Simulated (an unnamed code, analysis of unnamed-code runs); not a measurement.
# The vacancy V_Al in AlAs (F-43m) at charge −2, part 2 of 2

One charge state (−2) of a vacancy in AlAs (F-43m), run in a cell of 64 host atoms with 1 Al taken out.

unnamed code; plane-wave PAW DFT, PBE; relaxation and single points of a defect supercell at fixed charge in a uniform background.

So far: Starting point; Geometry, PBE.

### 3. Single point

Level of this step: plane-wave PAW DFT, PBE; single point of a charged defect supercell on the structure relaxed with PBE (unnamed code).

The relaxed structure is kept and the sampling changed to a 2×2×2 shifted mesh. This run also reports how far each state near the gap is spread, and the spin density at the nuclei.

The sampling is now a 2×2×2 shifted mesh.

qm2_M1.point/input.yaml reads:

```yaml
crystal:
  checkpoint: "../qm2_M1.relax_smeared.run"
  host: checkpoint
total_charge: -2
basis:
  ecutwfc: 420
  xc_grid: 2
hamiltonian:
  xc: pbe
kpoints:
  mp_grid: { grid: [2, 2, 2], shift: [0.5, 0.5, 0.5] }
magnetization:
  spin_polarized: true
  initial_magnetization: 1
  spin_locking: { lock_magnetization: hard }
scf:
  occupations: { method: fermi_dirac, width: 0.01 }
  max_iter: 60
output:
  forces: true
  eigenvalues: true
  charged_corrections:
    epsilon: 9.5
    static_epsilon: 11.56
    defect_position: [0.5, 0.5, 0.5]
  eigenstates: { localisation: true }
  populations: true
  efg: {}
checkpoint:
  read: "../qm2_M1.relax_smeared.run"
  write: "../qm2_M1.point.run"
  compress: false
  write_wavefunctions: false
  write_every: 100000
```

Run with:

```bash
$ dft run input.yaml --threads 4 --pin off --max-ram 14131MiB --backend cpu --events-out ev --progress --plain --runs-dir out
```

Numbers of over 12 decimals in the logs are rounded to 6 here.

Output:

```text
[...]
crystal.checkpoint: the structure is that of <dir>, a `relax` run, at its step 20: its result, under pbe at a charge of -2 e; 63 atoms read, 0 with a starting moment; crystal.structure_sha256 for this input is
[...]
Crystal: 63 atoms, lattice volume = 1503.393 Å³
Basis set: ecut = 420 eV, 29423 PW (Γ), exchange–correlation on 160×160×160 points (8 copies of the dense FFT grid, shifted against one another)
Bands: 351, of which v1, the nominal top of the filled ones, is band 288 counted from 1 (287 counted from 0)
Symmetry: 1 space group operations
[...]
k-points: 4 of 8 (time reversal used)
[...]
Stability of the state it starts from, as read at its close in the collinear treatment: not read negative (Ritz values of 1 − χ₀K, real part plus size of imaginary part, from 1.0 to 1.4, by its mixing steps under no symmetry); [...]
Starting moments: Σ|m| = 1 μB on 63 of 63 sites; this step starts from the density that it was given
[...]
iter 1 solved again at ethr=3.40e-5 eV; its pass at ethr=3.10e-3 eV (dr2=1.96e-1 eV) is discarded
SCF iter   1: F=—  HF=-172073.940417 eV  |F-HF|=—  |Δ(HF+E_count)|=         —  Δρ=1.48e-3 (↑9.69e-4 ↓1.48e-3)  dr2=1.98e-1  dr2_m=4.11e-3  M=1.000 μB ∫|m|=1.091 μB  β_m=0.30  ethr=3.40e-5  ⟨swp⟩=8.0  Hψ=14615  notcnv=0  defer=6
[...]
spin=Collinear: Resta preconditioning applied to the charge; magnetization (m = ρ↑ − ρ↓) channel mixes plain (no charge-response kernel on spin).
SCF iter   2: F=—  HF=-172073.916343 eV  |F-HF|=—  |Δ(HF+E_count)|=   2.41e-2  Δρ=9.92e-4 (↑6.91e-4 ↓9.92e-4)  dr2=8.06e-2  dr2_m=1.92e-3  M=1.000 μB ∫|m|=1.085 μB  β_m=0.57  ethr=3.40e-5  ⟨swp⟩=3.9  Hψ=3476  notcnv=0
[...]
SCF iter  10: F=-172073.903842 eV  HF=-172073.903842 eV  |F-HF|=2.47e-9  |Δ(HF+E_count)|=   2.64e-8  Δρ=3.82e-7 (↑2.32e-7 ↓3.82e-7)  dr2=1.19e-8  dr2_m=3.17e-10  M=1.000 μB ∫|m|=1.072 μB  ethr=6.55e-12  ⟨swp⟩=3.0  Hψ=6320  notcnv=0
SCF 1 converged in 10 iterations: F = -172073.903842 eV  dr2 = 1.19e-8
[...]
SCF converged after 10 iterations
[...]
Magnetization: 1.0000 μB (288.0000 up, 287.0000 down)
Absolute magnetization: 1.0652 μB (∫|ρ↑−ρ↓|, with the PAW one-centre terms)
[...]
Per-site moments (μB) at R_I (Å): [(0.000196058, 1.023832), (0.000338107, 1.024855), (-0.000184436, 1.023041), [... 60 left out ...]
Free energy (F): -172073.903842 eV
[...]
Internal energy: -172073.897591 eV  (E = F + TS)
E sigma→0 (E₀):  -172073.900716 eV
Entropy (-TS):   -0.006251 eV (-0.099 meV/atom)
Fermi energy:    6.180239 (↑ 6.924584, ↓ 6.180239) eV
[...]
--- Forces (eV/Å), atoms counted from 1 ---
  atom   1  Al    -0.00420705     0.00383309    -0.00480365
  atom   2  Al    -0.01129928     0.00862338    -0.01032662
  [... 5 atoms left out ...]
  atom   8  As     0.14098122     0.05725569    -0.05634860
  [... 3 atoms left out ...]
  atom  12  Al    -0.02805655     0.07026798     0.02183436
  [... 18 atoms left out ...]
  atom  31  As     0.12787402    -0.12168078     0.12038168
  [... 2 atoms left out ...]
  atom  34  Al     0.00178785    -0.02102115     0.01984011
  [... 7 atoms left out ...]
  atom  42  Al    -0.06988880     0.02968192     0.02205193
  [... 1 atom left out ...]
  atom  44  Al     0.01914767    -0.00199724     0.01870837
  [... 1 atom left out ...]
  atom  46  As    -0.05433623    -0.14459704    -0.05416652
  [... 4 atoms left out ...]
  atom  51  Al     0.01747123    -0.01843846     0.00148392
  [... 1 atom left out ...]
  atom  53  As    -0.05365868     0.05365162     0.14552861
  [... 4 atoms left out ...]
  atom  58  Al     0.02087172     0.02863169    -0.06926641
  [... 5 atoms left out ...]
  max |Σ_I F_I| component: 2.92e-6 eV/Å
--- PAW observables at the nuclei: V_zz in 10²¹ V/m², potentials from the cell's mean, atoms counted from 1 ---
  [... 14 lines on atoms farther from the defect left out ...]
  atom   8  As V_zz =    -2.983945   η = 0.3705   by run symmetry: allowed
            electrostatic potential = -4513.289901 V   contact ρ = 235500.032877 e/Å³   contact ρ_s (e/Å³): all electrons +0.735982, valence +0.653081
  [... 6 lines on atoms farther from the defect left out ...]
  atom  12  Al V_zz =    -1.576679   η = 0.2303   by run symmetry: allowed
[...]
atom  31  As V_zz =    +8.042142   η = 0.0025   by run symmetry: allowed
[...]
atom  34  Al V_zz =    -1.375282   η = 0.0051   by run symmetry: allowed
[...]
atom  42  Al V_zz =    -1.568551   η = 0.2271   by run symmetry: allowed
[...]
atom  44  Al V_zz =    -1.370717   η = 0.0084   by run symmetry: allowed
[...]
atom  46  As V_zz =    -2.912127   η = 0.3914   by run symmetry: allowed
[...]
atom  51  Al V_zz =    -1.370975   η = 0.0071   by run symmetry: allowed
[...]
atom  53  As V_zz =    -2.963118   η = 0.3868   by run symmetry: allowed
[...]
atom  58  Al V_zz =    -1.567931   η = 0.2293   by run symmetry: allowed
[...]
--- Charged-cell corrections in eV (Makov–Payne, q = -2.000 e, ε = 9.500 of the electrons, 11.560 with the ions) ---
[...]
E_corr1          = +0.750825  (monopole, q²α_M/2εL)
  F Makov-Payne    = n/a  (the rows are of the electrons' constant alone; dft place-levels tells what screens the charge)
[...]
--- Band table (eV; the first three rows and the last of 8) ---
[...]
[... further k-points left out ...]
--- Löwdin populations: 63 sites ---
  site symbol       q [e]    m [muB]
     0     Al      2.6335    -0.0001
     1     Al      2.6332     0.0002
  [... 5 atoms left out ...]
     7     As     15.3740     0.0888
  [... 3 atoms left out ...]
    11     Al      2.6502     0.0010
  [... 18 atoms left out ...]
    30     As     15.2941     0.4179
  [... 2 atoms left out ...]
    33     Al      2.6508     0.0058
  [... 7 atoms left out ...]
    41     Al      2.6502     0.0011
  [... 1 atom left out ...]
    43     Al      2.6508     0.0058
  [... 1 atom left out ...]
    45     As     15.3733     0.0910
  [... 4 atoms left out ...]
    50     Al      2.6508     0.0058
  [... 1 atom left out ...]
    52     As     15.3738     0.0897
  [... 4 atoms left out ...]
    57     Al      2.6501     0.0010
  [... 5 atoms left out ...]
  spilling = 0.002965 (of n_electrons = 575.000000)
```

The job ended after 6.2 min (4 threads of Arm Neoverse V1, shared host; peak memory 9.3 GiB).

In the SCF lines HF is the Harris–Foulkes energy and dr2 the Hartree energy of the density residual, in eV; the loop may stop once dr2 is under the threshold and the program's other checks hold. Hψ counts applications of the Hamiltonian.

Under PBE at a 2×2×2 shifted mesh the largest force component on this structure is 0.15 eV/Å, so it isn't at rest in these settings.

From eigenstates.tsv, first k-point; energies on the run's zero. The participation number counts the atoms that a state is spread over, of 63; bands count from 0.

```csv
spin,band,energy (eV),occupation,participation,largest share on,share
down,281,5.282,1.00,35.0,As8,0.06
down,282,5.404,1.00,43.8,As40,0.05
down,283,5.618,1.00,42.1,As60,0.05
down,284,5.636,1.00,40.9,As62,0.05
down,285,5.790,1.00,5.5,As8,0.40
down,286,6.166,0.80,8.3,As46,0.23
down,287,6.346,0.00,5.3,As31,0.41
down,288,7.758,0.00,57.4,Al2,0.03
down,289,7.787,0.00,56.9,Al1,0.03
down,290,7.797,0.00,54.2,Al1,0.04
down,291,8.027,0.00,54.1,Al33,0.03
up,282,5.392,1.00,43.6,As40,0.05
up,283,5.604,1.00,41.5,As61,0.05
up,284,5.605,1.00,38.5,As62,0.06
up,285,5.697,1.00,5.4,As8,0.41
up,286,6.053,1.00,8.7,As31,0.30
up,287,6.092,1.00,8.7,As53,0.23
up,288,7.753,0.00,57.4,Al2,0.03
up,289,7.782,0.00,57.0,Al35,0.03
up,290,7.791,0.00,54.4,Al1,0.04
up,291,8.021,0.00,54.5,Al33,0.03
up,292,8.370,0.00,58.0,Al57,0.03
```

Löwdin populations of the atoms near the centre, and their excess over far atoms of the same element, which can also hold differences between inequivalent host sites (the log counts sites from 0):

```csv
atom,distance from the centre (Å),electrons,excess
As46,2.29,15.373,0.016
As8,2.29,15.374,0.016
As53,2.30,15.374,0.016
As31,2.53,15.294,-0.064
Al44,3.95,2.651,0.015
Al51,3.95,2.651,0.015
Al34,3.95,2.651,0.015
Al42,3.98,2.650,0.015
```

The largest moments in the atoms' spheres: As31 0.18, As46 0.04, As53 0.04, As8 0.04, As29 0.02, As30 0.02 μB.

Contact couplings A = (2/3) μ0 ge μB gN μN ρs / (2S h), for each element's most abundant magnetic isotope:

```csv
atom,isotope,distance from the centre (Å),contact spin density (e/Å³),A (MHz)
As31,75As,2.53,1.42,162.1
As46,75As,2.29,0.753,85.7
As53,75As,2.30,0.742,84.5
As8,75As,2.29,0.736,83.8
Al57,27Al,4.03,-0.0548,-9.5
Al27,27Al,4.03,-0.0547,-9.4
Al28,27Al,4.03,-0.0546,-9.4
As29,75As,6.24,0.0651,7.4
As30,75As,6.24,0.0650,7.4
As32,75As,6.24,0.0645,7.3
```

From the caveats of place-levels on the PBE run of this state at a 2×2×2 shifted mesh, each cut to its opening words:

- charge −2 (1 μB): it parts from the run at its places by a charge that spreads by about 2.9 Å along one vector (2 Å or more is wide), by its potential at epsilon 9.5, taken for [...]

### 4. Summary of results

| Property | Result |
| --- | --- |
| charge | −2 |
| total moment | 1.00 μB, locked in the input |
| energy gained in the first finished relaxation of this state as set up | 0.91 eV, from the randomly displaced start |
| largest displacement from the ideal sites | 0.19 Å |
| atoms nearest to the centre | As 2.29, As 2.29, As 2.30, As 2.53, Al 3.95, Al 3.95, Al 3.95, Al 3.98, Al 3.98, Al 3.98, Al 3.99, Al 3.99, Al 3.99 Å |
| correction by place-levels, image charge and alignment (PBE) | 0.87 eV |
| states at the filling edge | filled in part |

What this shows: At charge −2 the cell relaxes by 0.91 eV from its start (a figure that depends in part on that start) in its first finished relaxation; after the last one (PBE) atoms stand up to 0.19 Å from the ideal sites. place-levels (PBE) holds charge −2 at 1 μB, and puts (−1/−2) at 0.71 eV above the valence top, with a gap of 1.50 eV. The energy fell by 0.914 eV from the randomly displaced start; against the sites as typed, As8 ends farthest off, by 0.19 Å, once the mean shift is taken out. Against a neutral run at the same places, place-levels reads the difference in charge as wide (2.93 Å where it is widest against the cell, wide from 1.98 Å); the carrier so read can be that of either run. Under PBE at a 2×2×2 shifted mesh, some levels at the filling edge are filled in part, under a smearing of 0.01 eV. Limits: PBE makes the gap too small and tends to spread out bound carriers; force components of up to 0.15 eV/Å remain in a run at the final settings.

[Logs are printed without paths, hosts, clocks, repeated set-up lines and the standing remarks that a program may print on its own settings, such as how far it seeks lower states.]

[Hosts, paths, dates, database ids (printed as entryN), source tags and the programs' standing remarks are cut or masked in the printed files.]

[A defect's name tells the site on which it was built; relaxed atoms can leave that site.]

[For some hosts the program warned that the k-mesh of the response run may be too coarse for force constants and the static dielectric constant; such warnings are not shown here.]
